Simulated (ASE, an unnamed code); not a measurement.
# Relaxing H6C5N3ClO (Pnma) (128 atoms)

Aim: bring H6C5N3ClO (Pnma) (128 atoms) to a nearby minimum of the energy and see what moves.

Main program and level: unnamed code; Kohn-Sham DFT, r2SCAN+D3(BJ), PAW (set soft_2), plane waves.

Most raw output is cut from this account.

## (1) Set-up

The cell holds 128 atoms: 48 H, 40 C, 24 N, 8 Cl and 8 O. Cell: a = 7.636 Å, b = 13.134 Å, c = 13.746 Å, α = 90.0°, β = 90.0°, γ = 90.0°. It derives from H6C5N3ClO (Pnma), repeated 1×2×1. H6C5N3ClO, space group Pnma, structure from the Crystallography Open Database, 1 x 2 x 1 conventional cells; every coordinate displaced by a Gaussian of 0.01 Å.

What the set-up can't give: Sampling is at Γ alone, for a cell whose shortest periodic width is 8 Å.

## (2) Single point at the start

A single point comes first, to see the forces before anything moves.

input.yaml

```yaml
crystal:
  lattice:
    - [7.6358, 0.0, 0.0]
    - [0.0, 13.1342, 0.0]
    - [0.0, 0.0, 13.746]
  atoms:
    - { symbol: H, position: [0.35928, 0.12608, 0.70263] }
    - { symbol: H, position: [0.14252, 0.37477, 0.20183] }
    - { symbol: H, position: [0.63996, 0.37476, 0.29792] }
    - { symbol: H, position: [0.85508, 0.12555, 0.79808] }
    - { symbol: H, position: [0.50316, 0.06498, 0.75776] }
    - { symbol: H, position: [0.99411, 0.43467, 0.25887] }
    - { symbol: H, position: [0.49656, 0.3159, 0.23978] }
    - { symbol: H, position: [0.0047, 0.18538, 0.74036] }
    - { symbol: H, position: [0.49519, 0.43641, 0.24121] }
    - { symbol: H, position: [0.00613, 0.0643, 0.74194] }
    - { symbol: H, position: [0.50412, 0.18495, 0.75875] }
    - { symbol: H, position: [0.99585, 0.31576, 0.25846] }
    - { symbol: H, position: [0.87827, 0.12459, 0.10114] }
    - { symbol: H, position: [0.62249, 0.37572, 0.60213] }
    - { symbol: H, position: [0.12555, 0.37583, 0.89906] }
    - { symbol: H, position: [0.37522, 0.12508, 0.39889] }
    - { symbol: H, position: [0.89369, 0.18533, 0.002] }
    - { symbol: H, position: [0.60806, 0.31421, 0.50159] }
    - { symbol: H, position: [0.10764, 0.43382, 0.99669] }
    - { symbol: H, position: [0.39285, 0.06581, 0.49742] }
    - { symbol: H, position: [0.10866, 0.31471, 0.99729] }
    - { symbol: H, position: [0.38944, 0.18503, 0.49691] }
    - { symbol: H, position: [0.89269, 0.06604, 0.00353] }
    - { symbol: H, position: [0.60881, 0.43364, 0.50416] }
    - { symbol: C, position: [0.3818, 0.12528, 0.09077] }
    - { symbol: C, position: [0.12107, 0.3751, 0.59086] }
    - { symbol: C, position: [0.62068, 0.37523, 0.90938] }
    - { symbol: C, position: [0.87812, 0.12523, 0.4084] }
    - { symbol: C, position: [0.40378, 0.12371, 0.93085] }
    - { symbol: C, position: [0.09639, 0.37471, 0.42911] }
    - { symbol: C, position: [0.59499, 0.37409, 0.07043] }
    - { symbol: C, position: [0.90624, 0.125, 0.56964] }
    [... 90 atom lines left out ...]
    - { symbol: Cl, position: [0.75176, 0.87385, 0.80568] }
    - { symbol: Cl, position: [0.74965, 0.6255, 0.30531] }
    - { symbol: O, position: [0.32145, 0.62478, 0.8455] }
    - { symbol: O, position: [0.17769, 0.87604, 0.34487] }
    - { symbol: O, position: [0.67822, 0.87399, 0.1553] }
    - { symbol: O, position: [0.8208, 0.62518, 0.65429] }
kpoints:
  mp_grid: { grid: [1, 1, 1] }
hamiltonian:
  xc: r2scan
  dispersion: d3bj
scf:
  occupations: { method: fixed }
output:
  forces: true
  stress: true
  populations: intrinsic
  dos:
    method: { smearing: { sigma: 0.08 } }
    de: 0.1
    projected: { site_lists: { C: [C], Cl: [Cl], H: [H], "N": ["N"], O: [O] } }
  eigenvalues: true
```

Command:

```
$ dft run input.yaml --threads 4 --pin off --max-ram 8192MiB --backend cpu --events-out ev --progress --plain --runs-dir out
```

It took 48 s on 4 threads of Arm Neoverse V2, shared host; peak memory 3.7 GiB; 3.1 min of CPU time.

Notices of the run: dispersion damping borrowed.

The run gave:

```
free energy                                      : -33272.8564 eV
free energy per atom                             : -259.9442 eV/atom
SCF cycles                                       : 9
pressure                                         : 9.593 GPa
r.m.s. force component                           : 2.621 eV/Å
longest force                                    : 8.295 eV/Å
Fermi energy                                     : -0.1386 eV
gap (highest filled to lowest empty level) : 4.049 eV
```

The r.m.s. force component of 2.6 eV/Å and the pressure of 9.6 GPa set the starting point.

Length of the force by element:

```csv
element,coordination,atoms,mean length of the force (eV/Å),spread,least,most
C,all,40,3.10,2.73,0.190,8.30
Cl,all,8,0.293,0.176,0.111,0.690
H,all,48,6.27,0.983,4.07,7.84
N,all,24,0.781,0.273,0.172,1.21
O,all,8,0.633,0.282,0.0996,1.09
```

## (3) Relaxation

With the cell held, the atoms are moved downhill towards a nearby minimum.

input.yaml, the sections that differ from step 2:

```yaml
output:
  forces: true
relax:
  f_tol: 0.03
  max_steps: 200
# crystal, kpoints, hamiltonian, scf: as in step 2
```

Elapsed: 17 min, on 4 threads; peak memory 3.5 GiB.

Step by step (22 of 39):

```csv
step,energy less that of the first step (eV),largest force component (eV/Å)
1,0.0000,8.2047
3,-17.8087,0.7398
5,-17.9657,0.1242
6,-17.9746,0.0322
8,-17.9778,0.1608
10,-17.9838,0.0087
12,-17.9859,0.0482
14,-17.9865,0.2352
15,-17.9959,0.2102
17,-18.0234,0.1529
19,-18.0390,0.0408
21,-18.0488,0.2223
23,-18.0602,0.2277
25,-18.0697,0.2381
26,-18.0742,0.1877
28,-18.0820,0.0395
30,-18.0876,0.0991
32,-18.0925,0.2352
34,-18.1007,0.0105
35,-18.0933,0.4824
37,-18.1015,0.2811
39,-18.1048,0.0266
```

Relaxation steps 13, 18, 35, 37, 38 were tried and not accepted.

The atoms that moved most (Å):

```csv
atom,dx,dy,dz,length
H81,-0.094,0.094,1.041,1.049
H86,-0.083,0.123,-0.928,0.940
H22,-0.084,0.139,-0.920,0.934
H77,0.046,-0.855,-0.213,0.883
H87,0.087,0.756,-0.446,0.882
H85,0.095,-0.170,-0.852,0.874
H80,0.001,-0.840,0.180,0.859
H83,-0.097,-0.620,0.508,0.807
```

The relaxation changed the energy by -141 meV/atom, and atoms moved by 0.33 Å r.m.s., 1.0 Å at most.

## (4) Structure statistics after relaxation

Density 1.54 g/cm³, 10.77 Å³ an atom.

Pair distribution functions g(r), in bins of 0.2 Å:

```csv
r (Å),total,H-H,H-C,H-N,H-Cl,H-O,C-C
1.00,2.78,0.00,11.85,0.00,0.00,0.00,0.00
1.20,0.00,0.00,0.00,0.00,0.00,0.00,0.00
1.40,2.64,0.00,0.00,0.00,0.00,0.00,2.52
1.60,0.00,0.00,0.00,0.00,0.00,0.00,0.00
1.80,1.21,7.30,0.00,0.00,0.00,0.00,0.00
2.00,0.38,0.00,0.00,0.00,0.00,8.10,0.00
2.20,0.89,0.00,1.52,0.00,0.00,0.00,3.27
2.40,0.65,0.66,0.00,0.00,0.00,0.00,0.97
2.60,0.98,0.20,0.64,2.45,0.00,0.00,0.00
2.80,0.44,1.49,0.00,1.05,0.00,1.73,0.00
3.00,0.59,0.91,0.00,1.77,2.27,2.23,0.00
3.20,0.89,0.50,1.49,1.07,4.45,0.97,0.00
3.40,1.31,0.54,1.06,0.99,2.78,0.13,0.97
3.60,0.80,0.63,0.38,0.15,0.88,0.65,2.03
3.80,1.33,1.05,1.21,0.37,0.49,1.02,1.58
4.00,1.45,1.11,2.46,0.58,1.41,0.81,1.60
4.20,1.05,1.88,0.58,1.24,0.40,0.56,1.59
4.40,1.02,0.72,1.11,2.06,0.37,1.48,1.15
4.60,1.40,0.83,1.60,2.02,1.88,0.73,1.27
4.80,1.25,0.74,1.57,1.50,2.38,1.48,1.23
5.00,0.85,1.00,1.18,0.78,0.51,0.76,0.69
5.20,0.77,1.03,0.79,1.32,0.26,0.43,0.61
5.40,0.74,0.65,0.84,0.93,0.58,0.64,0.07
5.60,0.90,0.88,1.15,0.63,0.59,1.07,0.96
5.80,0.86,0.72,0.90,1.83,1.20,0.30,0.34
6.00,0.80,0.60,0.93,1.34,0.40,1.86,0.52
6.20,0.87,1.41,0.89,0.73,1.00,0.86,0.81
6.40,0.82,1.07,0.74,0.54,1.64,1.27,0.79
```

## (5) Single point at the relaxed geometry

The electronic structure is read at the final geometry, in a run of its own.

input.yaml

```yaml
crystal:
  lattice:
    - [7.6358, 0.0, 0.0]
    - [0.0, 13.1342, 0.0]
    - [0.0, 0.0, 13.746]
  atoms:
    - { symbol: H, position: [0.33808, 0.12619, 0.69494] }
    - { symbol: H, position: [0.161, 0.37276, 0.20016] }
    - { symbol: H, position: [0.6596, 0.37229, 0.30357] }
    - { symbol: H, position: [0.83931, 0.12684, 0.79807] }
    - { symbol: H, position: [0.51405, 0.05898, 0.75258] }
    - { symbol: H, position: [0.98642, 0.44024, 0.2587] }
    - { symbol: H, position: [0.48635, 0.30487, 0.24376] }
    - { symbol: H, position: [0.01342, 0.19496, 0.73968] }
    - { symbol: H, position: [0.48474, 0.44065, 0.24609] }
    - { symbol: H, position: [0.01323, 0.05915, 0.73921] }
    - { symbol: H, position: [0.51112, 0.19476, 0.75374] }
    - { symbol: H, position: [0.98689, 0.30443, 0.25832] }
    - { symbol: H, position: [0.87718, 0.16483, 0.09823] }
    - { symbol: H, position: [0.6241, 0.42326, 0.60038] }
    - { symbol: H, position: [0.12388, 0.32899, 0.90213] }
    - { symbol: H, position: [0.37344, 0.06487, 0.40618] }
    - { symbol: H, position: [0.89916, 0.16807, 0.96875] }
    - { symbol: H, position: [0.61578, 0.30108, 0.54867] }
    - { symbol: H, position: [0.11494, 0.44943, 0.95724] }
    - { symbol: H, position: [0.40224, 0.10891, 0.52795] }
    - { symbol: H, position: [0.09874, 0.34005, 0.031] }
    - { symbol: H, position: [0.37847, 0.19565, 0.43] }
    - { symbol: H, position: [0.88716, 0.05114, 0.03081] }
    - { symbol: H, position: [0.59906, 0.40824, 0.47189] }
    - { symbol: C, position: [0.37767, 0.12366, 0.08643] }
    - { symbol: C, position: [0.12346, 0.37603, 0.59179] }
    - { symbol: C, position: [0.62294, 0.37632, 0.91195] }
    - { symbol: C, position: [0.87432, 0.12408, 0.40634] }
    - { symbol: C, position: [0.40383, 0.1251, 0.92577] }
    - { symbol: C, position: [0.096, 0.3739, 0.43121] }
    - { symbol: C, position: [0.59552, 0.37496, 0.07255] }
    - { symbol: C, position: [0.90285, 0.12613, 0.5669] }
    [... 90 atom lines left out ...]
    - { symbol: Cl, position: [0.75556, 0.87678, 0.80911] }
    - { symbol: Cl, position: [0.74492, 0.62326, 0.30778] }
    - { symbol: O, position: [0.32578, 0.62674, 0.84671] }
    - { symbol: O, position: [0.17617, 0.87218, 0.34647] }
    - { symbol: O, position: [0.67431, 0.87189, 0.15709] }
    - { symbol: O, position: [0.82529, 0.62735, 0.65589] }
kpoints:
  mp_grid: { grid: [1, 1, 1] }
hamiltonian:
  xc: r2scan
  dispersion: d3bj
scf:
  occupations: { method: fixed }
output:
  forces: true
  stress: true
  populations: true
  dos:
    method: { smearing: { sigma: 0.1 } }
    de: 0.1
    projected: { site_lists: { C: [C], Cl: [Cl], H: [H], "N": ["N"], O: [O] } }
  eigenvalues: true
  write_density: true
  write_potential: true
  volumetric_format: npy
  elf: true
```

Elapsed: 50 s, on 4 threads; peak memory 3.7 GiB; 3.3 min of CPU time.

Numbers from this run:

```
free energy                                      : -33290.9612 eV
free energy per atom                             : -260.0856 eV/atom
SCF cycles                                       : 9
pressure                                         : -0.4469 GPa
r.m.s. force component                           : 0.0039 eV/Å
longest force                                    : 0.02953 eV/Å
Fermi energy                                     : -0.1415 eV
gap (highest filled to lowest empty level) : 4.254 eV
spilling of the projection                       : 0.01302
```

Löwdin charges by element (they lack the spilled electrons, 0.044 e an atom on average):

```csv
element,coordination,atoms,mean charge (e),spread,least,most
C,all,40,0.110,0.373,-0.448,0.520
Cl,all,8,0.0546,9.0e-4,0.0526,0.0555
H,all,48,0.213,0.0106,0.198,0.230
N,all,24,-0.312,0.0159,-0.333,-0.292
O,all,8,-0.246,8.0e-4,-0.247,-0.245
```

Density of states as counts of states in windows of 1 eV (from the Fermi level), total and the larger projections:

```csv
from (eV),to (eV),total,C p,N p,Cl p,H s,O p,C s
-18,-17,31.5,7.9,2.0,0.2,0.2,0.3,5.9
-17,-16,0.5,0.1,0.0,0.0,0.0,0.0,0.1
-16,-15,16.0,4.0,0.4,0.1,0.0,0.0,0.1
-15,-14,0.0,0.0,0.0,0.0,0.0,0.0,0.0
-14,-13,8.2,1.8,0.9,0.0,1.3,0.0,3.5
-13,-12,23.8,3.2,2.0,0.0,3.9,4.1,9.1
-12,-11,0.0,0.0,0.0,0.0,0.0,0.0,0.0
-11,-10,0.5,0.1,0.1,0.0,0.0,0.0,0.1
-10,-9,31.5,5.5,8.6,0.9,3.8,0.6,8.3
-9,-8,16.0,7.2,7.2,0.2,0.4,0.4,0.3
-8,-7,12.1,4.2,1.0,0.6,1.4,3.1,1.0
-7,-6,15.7,7.1,3.6,0.3,0.9,3.0,0.3
-6,-5,21.4,8.3,3.1,4.5,1.3,2.6,0.4
-5,-4,35.6,17.4,4.8,1.4,4.8,5.9,0.2
-4,-3,59.5,26.5,10.5,4.1,10.6,1.9,0.5
-3,-2,33.2,10.8,4.8,2.6,5.3,7.2,0.1
-2,-1,35.2,5.5,7.1,18.4,2.3,1.6,0.1
-1,0,55.6,3.2,33.9,7.0,1.3,6.1,0.3
0,1,3.7,0.1,2.9,0.1,0.0,0.0,0.0
1,4,0.0,0.0,0.0,0.0,0.0,0.0,0.0
4,5,23.4,13.1,7.0,0.6,0.9,0.8,0.0
```

With fixed occupations the program's Fermi level is the highest filled level; weight inside the gap is the broadening of levels at its edges.

Between -23 and -18 eV lie 32 more states.

The levels nearest the highest filled one (over half full), pooled over k-points and spins:

```csv
level less the highest filled one (eV),occupation
-0.0598,2
-0.0537,2
-0.0236,2
-0.0193,2
-0.0023,2
0,2
4.25,0
4.27,0
4.54,0
4.58,0
4.60,0
4.63,0
```

ELF in the ac plane at fractional y = 0.613, with atoms of H and C and N and Cl and O within 0.2 Å of it. It is the smooth field of the valence electrons, not physical close to the nuclei.

Ten even steps from '0' (0.03 × 1e-1) to '9' (9.96 × 1e-1), each cell a mean:
```
502788686456685237999
300111352486477204898
000135677446898300000
000378756301242036751
210046677444200289984
652001354267510158854
762005999655300124534
210004999620004886763
147730133100005886651
778971023320000135645
735730399982024446537
367655689981069965742
254278425630058866741
568556567520001356447
547511466410134456358
799710011001688777624
353101210002788557620
001368885100367889840
037877886101002566510
058974673137851000000
026777874567884002320
000113532773573136763
100356785446755863464
202897355103634874687
```
Columns run along a (7.6 Å), rows up along c (13.7 Å). Atoms in or near the plane, at fractional coordinates: H at (0.34, 0.70), H at (0.84, 0.80), H at (0.40, 0.53), H at (0.90, 0.97), C at (0.38, 0.09), C at (0.88, 0.41), C at (0.41, 0.93), C at (0.90, 0.57), C at (0.65, 0.03), C at (0.14, 0.48), C at (0.43, 0.76), C at (0.93, 0.74), C at (0.84, 0.04), C at (0.34, 0.46) and more.

Valence density in the ac plane at fractional y = 0.613, with atoms of H and C and N and Cl and O within 0.2 Å of it. It is the smooth field of the valence electrons, not physical close to the nuclei.

Ten even steps from '_' (0.0 e/Å³) to '@' (5.4 e/Å³), each cell a mean:
```
________..::====::....--==--..____..::::__
____________..::------++**==..____________
__________..--==--......::..______________
__________--@@@@==..______________________
__________..--==::....____________..::..__
..____________..::--::..__________..::--::
..____________::::::..____________..::::::
______________..______________..==##++::__
______________________________..++@@**::__
::====..__________________________::--::::
==++++::________..______________..::--::--
..::--::......::--..__________::++++--..__
__..------::----::..__________::==++--..__
--==--::....::::::______________..----::::
++**==..________________________..::::::--
::::..______________________::::::::..____
__________________________..--..::::..____
__________..________________..::::..______
______..::::--..__________________________
______::::..::::__________________________
________..::::::....::====..______________
____________..::----==++++::______....____
__________..--==::....::----::::::----..__
________..++**==..____..::--::::::::--::__
```
Columns run along a (7.6 Å), rows up along c (13.7 Å). Atoms in or near the plane, at fractional coordinates: H at (0.34, 0.70), H at (0.84, 0.80), H at (0.40, 0.53), H at (0.90, 0.97), C at (0.38, 0.09), C at (0.88, 0.41), C at (0.41, 0.93), C at (0.90, 0.57), C at (0.65, 0.03), C at (0.14, 0.48), C at (0.43, 0.76), C at (0.93, 0.74), C at (0.84, 0.04), C at (0.34, 0.46) and more.

Mean Löwdin charges: C +0.11, Cl +0.05, H +0.21, N -0.31, O -0.25 e (they miss 1.3 % of the electrons, so they add up to more than the cell's charge). Charges this small depend on the projection, at times even in sign. The largest share in the top eV of filled states is N p (63 % of the projected weight), and in the lowest eV of empty states C p (58 % of the projected weight).

Local excerpt of 13 atoms (numbers count through the whole input) about Cl58, one of the 8 Cl atoms; x, y, z are measured from there.

```csv
atom,x,y,z,distance (Å),Löwdin charge (e)
Cl58,0.00,0.00,0.00,0.00,0.06
C26,-1.00,0.00,-1.41,1.73,0.34
N46,-2.30,0.02,-1.20,2.59,-0.31
N50,-0.37,-0.03,-2.57,2.60,-0.29
H8,-1.84,-2.38,0.62,3.07,0.20
H15,-0.99,-0.62,2.85,3.08,0.22
H74,-1.83,2.40,0.68,3.09,0.20
N47,1.51,-0.02,2.77,3.15,-0.31
H14,2.83,0.62,-1.30,3.17,0.22
H11,1.96,-2.39,0.81,3.20,0.20
H69,2.00,2.41,0.88,3.25,0.20
H1,0.64,-3.29,0.00,3.35,0.22
H65,0.67,3.30,0.08,3.37,0.22
```

## (6) Results

```
energy change in the relaxation                  : -141.4 meV/atom
r.m.s. displacement                              : 0.325 Å
largest displacement                             : 1.049 Å
free energy per atom                             : -260.0856 eV/atom
density                                          : 1.538 g/cm³
pressure                                         : -0.4469 GPa
r.m.s. force component                           : 0.0039 eV/Å
gap (highest filled to lowest empty level) : 4.254 eV
wall time of the 3 DFT runs                      : 18 min
```

Relaxation lowers the energy by 141 meV/atom and moves atoms by 0.33 Å r.m.s.; the r.m.s. force component goes from 2.6 to 0.0039 eV/Å, the pressure goes from 9.6 to -0.45 GPa, and the gap from 4.05 to 4.25 eV. First to last step the energy falls by 18.105 eV; the largest move, 1.05 Å, is that of H81. The highest filled and lowest empty levels differ by 4.25 eV at Γ alone; the mesh holds the band edges only if they fold onto it, so the gap at this level can be narrower or closed, while semilocal functionals tend to narrow gaps against experiment.

Caveats: Forces of over 1 eV/Å at the start, largest on H, show that the listed positions lie far from a minimum at this level.

[Logs are printed without paths, hosts, clocks, repeated set-up lines and the standing remarks that a program may print on its own settings, such as how far it seeks lower states.]

[Hosts, paths, dates, database ids (printed as entryN), source tags and the programs' standing remarks are cut or masked in the printed files.]
